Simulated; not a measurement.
## InP (F-43m) under uniaxial strain along [001]

Wanted: the shifts of the zone-centre modes of InP (F-43m) with strain.

Program: an electronic-structure code. Level of theory: DFT LDA, scalar-relativistic, plane waves, PAW; PAW set soft_1. Results are calculated unless marked as measured.

The database entry behind the starting cell differs from later determinations by our own check (0.1 to 0.3 % short, probably kX units), so it need not match the best structure at ambient conditions.

### 1. Starting point

The structure is cubic, space group F-43m (No. 216). Conventional cell: a = 5.861 Å, b = 5.861 Å, c = 5.861 Å, α = 90.00°, β = 90.00°, γ = 90.00°. Nearest to P lie 4 In at 2.54 Å. Nearest to In lie 4 P at 2.54 Å. Farther neighbours are not listed.

### 2. Bringing the structure to rest

The cell and atoms are relaxed, since residual forces and stress would shift the frequencies.

Contents of input.yaml:

```yaml
crystal:
  lattice:
    - [0.0, 2.9305, 2.9305]
    - [2.9305, 0.0, 2.9305]
    - [2.9305, 2.9305, 0.0]
  atoms:
    - { symbol: P, position: [0.75, 0.75, 0.75] }
    - { symbol: In, position: [0.0, 0.0, 0.0] }
kpoints:
  mp_grid: { grid: [10, 10, 10] }
hamiltonian:
  xc: lda
  pseudopotentials: { kind: paw, paw: { folder: soft_1 }, xc_functional: pbe }
scf:
  occupations: { method: gaussian, width: 0.02 }
output:
  forces: true
  stress: true
  eigenvalues: true
  write_density: true
  write_potential: true
  elf: true
  volumetric_format: npy
relax:
  adjacent_minimum: "off"
  f_tol: 0.005
  max_steps: 80
  cell: { stress_tol: 0.05 }
```

Started as:

```
> dft run input.yaml --threads 4 --pin off --max-ram 10240MiB --backend cpu --events-out ev --progress --plain --runs-dir out
```

Numbers of over 12 decimals in the logs are rounded to 6 here.

The log of the run:

```text
Engine: dft, aarch64-unknown-linux-gnu
Pseudopotentials: kind: paw
Pseudopotential: P, paw, valence charge 5, recommended cutoff 420 eV (normal), soft_1/P.paw
Pseudopotential: In, paw, valence charge 13, recommended cutoff 420 eV (normal), soft_1/In.paw
Functional definition: SPW92
  exchange = slater_x
  correlation = pw_c
Crystal: 2 atoms, lattice volume = 50.333 Å³
Basis set: ecut = 420 eV, 941 PW (Γ)
Bands: 13, of which v1, the nominal top of the filled ones, is band 9 counted from 1 (8 counted from 0)
Symmetry: 24 space group operations
Space group: F-43m (ITA 216), of the structure as read, at distance tolerance 3.7e-5 Å
k-points: 47 of 1000 (time reversal used)
Non-local potential: P, projectors of the file, l = 0: 2, l = 1: 2, l = 2: 1
Non-local potential: In, projectors of the file, l = 0: 2, l = 1: 2, l = 2: 2, l = 3: 1
PAW form: soft (Blöchl's): semilocal exchange-correlation on the pseudo side does not see the compensation charge
PAW frozen core: P, regenerated for the run's functional, and the local potential with it (the file was generated under x = pbe(κ = 0.804, μ = 0.219515), c = pbe(β = 0.066725))
PAW frozen core: In, regenerated for the run's functional, and the local potential with it (the file was generated under x = pbe(κ = 0.804, μ = 0.219515), c = pbe(β = 0.066725))
PAW one-centre angular grid: P, 110 points (default); XC on 64 Gauss nodes
PAW one-centre angular grid: In, 590 points (default); XC on 64 Gauss nodes
Initial density: superposition of atomic densities (chi_scale 0.1, normalization cell, long waves kept (reshape's long-wave potential 0.00 eV rms))
Initial wavefunctions: pseudopotential atomic-orbital guess
Functional: x = slater, c = lda
SCF iter   1: F=—  HF=-6183.851426 eV  |F-HF|=—  |Δ(HF+E_count)|=         —  Δρ=3.22e-2  dr2=7.73e-1  ethr=3.10e-3  ⟨swp⟩=6.4  Hψ=4231  notcnv=0
preconditioner: auto → none  [insulator: Δε(μ)=0.809 eV  Ē_g=14.376 eV  σ=0.020 eV  W_gap=1.00  n_scr=14 (ndim 8)  ℏωp=22.2 eV  f_vac=0.000  D(μ)=0.00/eV (n_scr^D=0)  ε∞_Penn≈3.4]
SCF iter   2: F=—  HF=-6183.623914 eV  |F-HF|=—  |Δ(HF+E_count)|=   2.28e-1  Δρ=1.51e-2  dr2=9.15e-2  ethr=3.10e-3  ⟨swp⟩=3.5  Hψ=1533  notcnv=0
SCF iter   3: F=—  HF=-6183.603573 eV  |F-HF|=—  |Δ(HF+E_count)|=   2.03e-2  Δρ=5.75e-3  dr2=1.23e-2  ethr=5.08e-4  ⟨swp⟩=2.6  Hψ=1057  notcnv=0
SCF iter   4: F=—  HF=-6183.600944 eV  |F-HF|=—  |Δ(HF+E_count)|=   2.63e-3  Δρ=6.92e-4  dr2=1.12e-4  ethr=6.83e-5  ⟨swp⟩=3.1  Hψ=1210  notcnv=0
SCF iter   5: F=—  HF=-6183.600918 eV  |F-HF|=—  |Δ(HF+E_count)|=   2.58e-5  Δρ=1.38e-4  dr2=5.39e-6  ethr=6.22e-7  ⟨swp⟩=2.0  Hψ=1032  notcnv=0
SCF iter   6: F=—  HF=-6183.600913 eV  |F-HF|=—  |Δ(HF+E_count)|=   5.36e-6  Δρ=1.68e-5  dr2=1.11e-7  ethr=2.99e-8  ⟨swp⟩=2.9  Hψ=1045  notcnv=0
SCF iter   7: F=-6183.600913 eV  HF=-6183.600913 eV  |F-HF|=1.66e-9  |Δ(HF+E_count)|=   7.06e-9  Δρ=1.55e-6  dr2=1.98e-9  ethr=5.56e-10  ⟨swp⟩=11.7  Hψ=4637  notcnv=0
SCF 1 converged in 7 iterations: F = -6183.600913 eV  dr2 = 1.98e-9
  greatest PAW one-centre occupation: 0.982 electrons in one spin orbital (limit 2), on the In atom at site 1 (counted from 0), in its partial waves of l = 2
relax step   1: F+E_penalty+E_count = -6183.60091275 eV  Δ(F+E_penalty+E_count) = +0.000e0 eV  max|allowed force component| = 2.591e-16 eV/Å  Δτ_max = 0.0000 Å  P = -1.201 GPa  Ω = 50.333 Å³  (7 SCF iters, dr2 threshold 1.00e-7 eV, accepted)
Crystal: 2 atoms, lattice volume = 49.324 Å³
Initial density: handed on by an earlier stage of this run
Initial wavefunctions: those handed on with the density
iter 1 solved again at ethr=4.94e-6 eV; its pass at ethr=3.10e-3 eV (dr2=8.89e-4 eV) is discarded
SCF iter   1: F=—  HF=-6183.604573 eV  |F-HF|=—  |Δ(HF+E_count)|=         —  Δρ=1.01e-3  dr2=9.42e-4  ethr=4.94e-6  ⟨swp⟩=2.0  Hψ=4687  notcnv=0
preconditioner: auto → none  [insulator: Δε(μ)=0.600 eV  Ē_g=14.687 eV  σ=0.020 eV  W_gap=1.00  n_scr=14 (ndim 8)  ℏωp=22.4 eV  f_vac=0.005  D(μ)=0.00/eV (n_scr^D=0)  ε∞_Penn≈3.3]
SCF iter   2: F=—  HF=-6183.604288 eV  |F-HF|=—  |Δ(HF+E_count)|=   2.85e-4  Δρ=3.55e-4  dr2=6.66e-5  ethr=4.94e-6  ⟨swp⟩=2.0  Hψ=964  notcnv=0
SCF iter   3: F=—  HF=-6183.604274 eV  |F-HF|=—  |Δ(HF+E_count)|=   1.42e-5  Δρ=1.48e-4  dr2=9.03e-6  ethr=3.70e-7  ⟨swp⟩=2.1  Hψ=747  notcnv=0
SCF iter   4: F=—  HF=-6183.604274 eV  |F-HF|=—  |Δ(HF+E_count)|=   2.27e-9  Δρ=3.79e-5  dr2=6.40e-7  ethr=5.02e-8  ⟨swp⟩=1.6  Hψ=701  notcnv=0
SCF iter   5: F=-6183.604274 eV  HF=-6183.604274 eV  |F-HF|=1.98e-9  |Δ(HF+E_count)|=   7.48e-8  Δρ=4.72e-6  dr2=7.42e-9  ethr=1.11e-9  ⟨swp⟩=11.3  Hψ=4897  notcnv=0
SCF 2 converged in 5 iterations: F = -6183.604274 eV  dr2 = 7.42e-9
  Residual-converged pass: ⟨swp⟩=1.0  Hψ=801  notcnv=0  max |occ|·‖R‖ = 7.1e-9 eV (tolerance 1.0e-8 eV)  dr2=7.42e-9  dr2_onsite=1.34e-9  max |Δocc| = 9.9e-103
relax step   2: F+E_penalty+E_count = -6183.60427417 eV  Δ(F+E_penalty+E_count) = -3.361e-3 eV  max|allowed force component| = 8.211e-17 eV/Å  Δτ_max = 0.0000 Å  P = +0.193 GPa  Ω = 49.324 Å³  energy of the carried Pulay correction = +1.043e-4 eV  (5 SCF iters, dr2 threshold 2.00e-7 eV, accepted)
Crystal: 2 atoms, lattice volume = 49.462 Å³
iter 1 solved again at ethr=9.79e-8 eV; its pass at ethr=3.10e-3 eV (dr2=1.76e-5 eV) is discarded
SCF iter   1: F=—  HF=-6183.604346 eV  |F-HF|=—  |Δ(HF+E_count)|=         —  Δρ=1.39e-4  dr2=1.82e-5  ethr=9.79e-8  ⟨swp⟩=2.9  Hψ=4454  notcnv=0
preconditioner: auto → none  [insulator: Δε(μ)=0.573 eV  Ē_g=14.682 eV  σ=0.020 eV  W_gap=1.00  n_scr=14 (ndim 8)  ℏωp=22.4 eV  f_vac=0.008  D(μ)=0.00/eV (n_scr^D=0)  ε∞_Penn≈3.3]
SCF iter   2: F=—  HF=-6183.604340 eV  |F-HF|=—  |Δ(HF+E_count)|=   5.60e-6  Δρ=4.93e-5  dr2=1.35e-6  ethr=9.79e-8  ⟨swp⟩=2.0  Hψ=786  notcnv=0
SCF iter   3: F=—  HF=-6183.604340 eV  |F-HF|=—  |Δ(HF+E_count)|=   3.13e-7  Δρ=1.95e-5  dr2=1.70e-7  ethr=7.47e-9  ⟨swp⟩=2.9  Hψ=1062  notcnv=0
SCF iter   4: F=-6183.604340 eV  HF=-6183.604340 eV  |F-HF|=5.32e-9  |Δ(HF+E_count)|=   1.19e-8  Δρ=6.80e-6  dr2=1.91e-8  ethr=5.19e-10  ⟨swp⟩=10.1  Hψ=4392  notcnv=0
SCF 3 converged in 4 iterations: F = -6183.604340 eV  dr2 = 1.91e-8
relax step   3: F+E_penalty+E_count = -6183.60433983 eV  Δ(F+E_penalty+E_count) = -6.567e-5 eV  max|allowed force component| = 6.476e-17 eV/Å  Δτ_max = 0.0000 Å  P = -0.006 GPa  Ω = 49.462 Å³  energy of the carried Pulay correction = +8.999e-5 eV  (4 SCF iters, dr2 threshold 9.35e-8 eV, accepted)
Initial wavefunctions: pseudopotential atomic-orbital guess (no wavefunctions were taken with the density)
iter 1 solved again at ethr=1.23e-6 eV; its pass at ethr=3.10e-3 eV (dr2=2.22e-4 eV) is discarded
SCF iter   1: F=—  HF=-6183.604254 eV  |F-HF|=—  |Δ(HF+E_count)|=         —  Δρ=1.48e-5  dr2=3.44e-8  ethr=1.23e-6  ⟨swp⟩=3.1  Hψ=6064  notcnv=0
eigensolver tolerance schedule: the retry pair's looser diagonalisation over-reported the residual by 6459.72 of it (diagonalisation noise at an unbounded share of the residual, at the tolerance the schedule requests for it); recorded, not acted on — ethr = c·dr2/N_el stays at c = 1.0e-1
preconditioner: auto → none  [insulator: Δε(μ)=0.575 eV  Ē_g=14.681 eV  σ=0.020 eV  W_gap=1.00  n_scr=14 (ndim 8)  ℏωp=22.4 eV  f_vac=0.008  D(μ)=0.00/eV (n_scr^D=0)  ε∞_Penn≈3.3]
SCF iter   2: F=—  HF=-6183.604255 eV  |F-HF|=—  |Δ(HF+E_count)|=   1.35e-6  Δρ=7.49e-6  dr2=7.45e-9  ethr=1.91e-10  ⟨swp⟩=3.4  Hψ=1410  notcnv=0
SCF iter   3: F=—  HF=-6183.604255 eV  |F-HF|=—  |Δ(HF+E_count)|=   3.20e-9  Δρ=2.85e-6  dr2=6.26e-9  ethr=4.14e-11  ⟨swp⟩=2.0  Hψ=1034  notcnv=0
SCF iter   4: F=—  HF=-6183.604255 eV  |F-HF|=—  |Δ(HF+E_count)|=   2.07e-9  Δρ=7.68e-7  dr2=1.49e-10  ethr=3.48e-11  ⟨swp⟩=2.0  Hψ=765  notcnv=0
SCF iter   5: F=—  HF=-6183.604255 eV  |F-HF|=—  |Δ(HF+E_count)|=  5.37e-11  Δρ=2.17e-7  dr2=2.06e-11  ethr=1.00e-12  ⟨swp⟩=2.0  Hψ=988  notcnv=0
SCF iter   6: F=-6183.604255 eV  HF=-6183.604255 eV  |F-HF|=2.73e-12  |Δ(HF+E_count)|=  2.73e-12  Δρ=7.99e-8  dr2=1.14e-12  ethr=1.00e-12  ⟨swp⟩=7.4  Hψ=3310  notcnv=0
SCF 4 converged in 6 iterations: F = -6183.604255 eV  dr2 = 1.14e-12
relax step   4: F+E_penalty+E_count = -6183.60425493 eV  Δ(F+E_penalty+E_count) = +8.490e-5 eV  max|allowed force component| = 5.898e-17 eV/Å  Δτ_max = 0.0000 Å  P = -0.008 GPa  Ω = 49.462 Å³  stress off target by 7.78e-3 GPa  SCF on the basis re-selected at this cell (its energy is not comparable with the rows above)  (6 SCF iters)
basis re-selected at this cell: Δ(F+E_penalty+E_count) = +8.490e-5 eV, ΔP = -0.002 GPa vs the last step (what re-selecting the basis moved, of the pressure what is left beyond the Pulay correction that the steps carried, after the strain that the cell walked since its last selection, with what the two solves' SCF thresholds leave and, on support functions, any second-order correction that the steps lacked; it is no m [...]
SCF converged after 6 iterations
Free energy (F): -6183.604255 eV
Harris-Foulkes:  -6183.604255 eV  (|F-HF|=2.73e-12)
Internal energy: -6183.604255 eV  (E = F + TS)
E sigma→0 (E₀):  -6183.604255 eV
Fermi energy:    7.286481 eV
--- Per-component energies (eV) ---
  E_band       = -53.156011
  E_kinetic    = 289.150835
  E_local      = -1325.198426  (includes V_loc(G=0)·N_el)
  E_nonlocal   = 363.947144
  E_hartree    = 529.291297
  E_xc         = -214.136665
  E_vxc        = -151.772131  (∫ρ·V_xc dr)
  E_paw        = -4599.225457  (= ΣΔE_a)
  E_vpaw       = -287.866126  (= ΣTr[D̂ρ^β])
  E_aug_tail   = 0.000084  (compensation charges beyond the density's cutoff)
  E_ewald      = -1227.834954
  E_core_change = 0.401886  (= ΣΔE_core)
  E_smearing   = -0.000000  (= −TS)
  E_closure    = 0.000000  (closes the sum)
  Σ components = -6183.604255   (vs F -6183.604255, Δ=0.00e0)
--- Forces (eV/Å), atoms counted from 1 ---
  atom   1  P      0.00000000    -0.00000000    -0.00000000
  atom   2  In    -0.00000000     0.00000000     0.00000000
  max |Σ_I F_I| component: 6.71e-17 eV/Å
--- Stress (GPa, compression-positive) ---
       -0.007782       0.000000       0.000000
        0.000000      -0.007782       0.000000
        0.000000       0.000000      -0.007782
  P = ⅓ Tr σ = -0.0078 GPa (-0.078 kbar)
--- Band table (eV; the first three rows and the last of 47) ---
  k-point 0: bands = [... 5 lower, -4.6799, 6.9987, 6.9987, 6.9987, 7.5735, 10.9566, 10.9566, 10.9566]
  k-point 1: bands = [... 5 lower, -4.5608, 5.7768, 6.8670, 6.8670, 8.3972, 11.0256, 11.1506, 11.1506]
  k-point 2: bands = [... 5 lower, -4.2181, 4.2067, 6.5707, 6.5707, 8.7034, 11.5368, 11.5368, 11.6686]
  k-point 46: bands = [... 5 lower, -2.0982, 1.1830, 3.9780, 3.9962, 10.6614, 10.9615, 13.0406, 13.4536]
--- Relaxed structure (3 steps of the walk, 3 accepted, 1 SCFs on fresh bases) ---
  F+E_penalty+E_count = -6183.60425493 eV   max|allowed force component| = 5.898e-17 eV/Å   (the final SCF, on the basis selected at the relaxed cell)
  cell:  # Å, volume = 49.4619 Å³
    - [0, 2.913491, 2.913491]
    - [2.913491, 0, 2.913491]
    - [2.913491, 2.913491, 0]
  atoms:
    - { symbol: P, position: [0.750000, 0.750000, 0.750000] }
    - { symbol: In, position: [0, 0, 0] }
```

Elapsed: 3.6 s, on 4 threads of Arm Neoverse V2, shared host; peak memory 0.34 GiB.

Step by step:

| step | energy less that of the first step (eV) | largest force component (eV/Å) | pressure (GPa) | volume (Å³) |
| --- | --- | --- | --- | --- |
| 1 | 0.0000 | 0.0000 | -1.20 | 50.33 |
| 2 | -0.0034 | 0.0000 | 0.19 | 49.32 |
| 3 | -0.0034 | 0.0000 | -0.01 | 49.46 |
| 4* | -0.0033 | 0.0000 | -0.01 | 49.46 |

Relaxation steps marked * repeat the geometry before them on a plane-wave basis chosen anew for their cell, so energy and pressure can jump there.

The run keeps the 24 symmetry operations that it works with, so distortions that break them were not tested.

| conventional cell, symmetrised | before | after | change |
| --- | --- | --- | --- |
| a (Å) | 5.861 | 5.827 | -0.6 % |
| b (Å) | 5.861 | 5.827 | -0.6 % |
| c (Å) | 5.861 | 5.827 | -0.6 % |
| volume (Å³/atom) | 25.17 | 24.73 | -1.7 % |

Final coordinates:

```
P In
1.0
     0.00000    2.91349    2.91349
     2.91349    0.00000    2.91349
     2.91349    2.91349    0.00000
P In
1 1
Cartesian
  4.3702 4.3702 4.3702
  0.0000 0.0000 0.0000
```

Numbers from this step:

* pressure: -0.007782 GPa
* gap on the k-mesh: 0.5747 eV
* volume per atom: 24.73 Å³

Valence density in the ac plane of a cell with a along [110], b along [-110] and c along [001] of the cube at fractional y = 0.000, with atoms of P and In within 0.2 Å of it. It is the smooth field of the valence electrons, not physical close to the nuclei.

Ten steps, logarithmic in the rise over the least value, from '_' (0.02 × 1e0 e/Å³) to '@' (9.48 × 1e0 e/Å³), each cell a mean:
```
@@%%++::........::++%%@@@@##--........::--##@@
##**--..________..--**####++::..______..::++##
==--::..________..::--==--::..__________..::--
......____________..........______________....
______________________________________________
______________________________________________
______________________________________________
________........________________......________
______..::::::::..__________....::::::....____
____..::--====--::..________..----==----..____
__..::--========--::..____..::--======--::..__
....::--==::::==--::......::--==--..--==--::..
::::--====----====--::::::::--====::====--::::
++==--============--==++++==--==========--==++
%%##==------------==##%%%%**--------------**%%
@@%%++--::::::::--**%%@@@@##==::::::::::==##@@
```
Columns run along a (8.2 Å), rows up along c (5.8 Å), edges of the conventional cell, whose origin can differ from the input's. Atoms in or near the plane, at fractional coordinates: P at (0.75, 0.25), P at (0.25, 0.25), In at (0.50, 0.00), In at (0.00, 0.00).

ELF in the ac plane of a cell with a along [110], b along [-110] and c along [001] of the cube at fractional y = 0.000, with atoms of P and In within 0.2 Å of it. It is the smooth field of the valence electrons, not physical close to the nuclei.

Ten even steps from '0' (0.01) to '9' (0.85), each cell a mean:
```
01222222221002223232220
12221001222122221012222
22210000122222210001222
22110000112222100000122
11000000001111000000011
00000000000000000000000
00001110000000001110000
00013443100000123432000
00146876410001357875300
01468888631002578887520
12687447862114785458741
24795005973225882028852
23797128973225894149842
22489779842223699799632
01258998521012379997321
00235665320001246664210
```
Columns run along a (8.2 Å), rows up along c (5.8 Å), edges of the conventional cell, whose origin can differ from the input's. Atoms in or near the plane, at fractional coordinates: P at (0.75, 0.25), P at (0.25, 0.25), In at (0.50, 0.00), In at (0.00, 0.00).

Electrostatic potential energy in the ac plane of a cell with a along [110], b along [-110] and c along [001] of the cube at fractional y = 0.000, with atoms of P and In within 0.2 Å of it. With pseudopotentials it is smooth inside the atoms' cores, unlike the true potential.

Ten even steps from '0' (-41 eV) to '9' (11 eV), each cell a mean:
```
12489999842113699999621
23689999863235899999853
67899999987668999999986
99999999999999999999999
99999999999999999999999
99999999999999999999999
99999999999999999999999
99999999999999999999999
99999999999999999999999
99997567999999986568999
99973003799999861016899
99961001699999830004899
88871002788888840004888
45785225875446873247864
22588778852224788788732
12489999842112689998621
```
Columns run along a (8.2 Å; values clipped at the 3rd and 97th percentile), rows up along c (5.8 Å), edges of the conventional cell, whose origin can differ from the input's. Atoms in or near the plane, at fractional coordinates: P at (0.75, 0.25), P at (0.25, 0.25), In at (0.50, 0.00), In at (0.00, 0.00).

In this step the volume went from 25.17 to 24.73 Å³/atom.

### 3. Tight relaxation

A first tight relaxation and response on 12×12×12 k points, not shown, drew a warning on the mesh, so the tight relaxation is repeated on 20×20×20 points.

Contents of input.yaml:

```yaml
crystal:
  lattice:
    - [0.0, 2.9134906291, 2.9134906291]
    - [2.9134906291, 0.0, 2.9134906291]
    - [2.9134906291, 2.9134906291, 0.0]
  atoms:
    - { symbol: P, position: [0.75, 0.75, 0.75] }
    - { symbol: In, position: [0.0, 0.0, 0.0] }
kpoints:
  mp_grid: { grid: [20, 20, 20] }
hamiltonian:
  xc: lda
  pseudopotentials: { kind: paw, paw: { folder: soft_1 }, xc_functional: pbe }
scf:
  occupations: { method: fixed }
output:
  forces: true
  stress: true
  eigenvalues: true
relax:
  adjacent_minimum: "off"
  f_tol: 0.001
  max_steps: 60
  cell: { stress_tol: 0.01 }
```

The log of the run:

```text
[...]
Crystal: 2 atoms, lattice volume = 49.462 Å³
Basis set: ecut = 420 eV, 941 PW (Γ)
Bands: 13, of which v1, the nominal top of the filled ones, is band 9 counted from 1 (8 counted from 0)
Symmetry: 24 space group operations
[...]
k-points: 256 of 8000 (time reversal used)
[...]
k-point 255: bands = [... 5 lower, -2.0901, 1.1991, 3.9204, 3.9445, 11.1799, 11.3334, 12.4454, 13.0425]
--- Relaxed structure (1 steps of the walk, 1 accepted, 1 SCFs on fresh bases) ---
[...]
cell:  # Å, volume = 49.4619 Å³
    - [0.0, 2.9134906291, 2.9134906291]
    - [2.9134906291, 0.0, 2.9134906291]
    - [2.9134906291, 2.9134906291, 0.0]
  atoms:
    - { symbol: P, position: [0.750000, 0.750000, 0.750000] }
    - { symbol: In, position: [0.0, 0.0, 0.0] }
[key lines of the parts left out:]
SCF converged after 6 iterations
Free energy (F): -6183.604889 eV
Fermi energy:    6.998182 eV
P = ⅓ Tr σ = -0.0003 GPa (-0.003 kbar)
```

The job ended after 8.6 s (4 threads; peak memory 0.49 GiB).

Little changed from the start: no atom moved by 0.005 Å and no cell edge by 0.1 %.

Numbers from this step:

* pressure: -2.90e-4 GPa
* gap on the k-mesh: 0.5750 eV

The forces vanish by symmetry and the pressure is 0.000 GPa, within the tolerances set. The cell now holds 24.73 Å³/atom.

[end of part 1 of 3]

[Logs are printed without paths, hosts, clocks, repeated set-up lines and the standing remarks that a program may print on its own settings, such as how far it seeks lower states.]

[Hosts, paths, dates, database ids (printed as entryN), source tags and the programs' standing remarks are cut or masked in the printed files.]
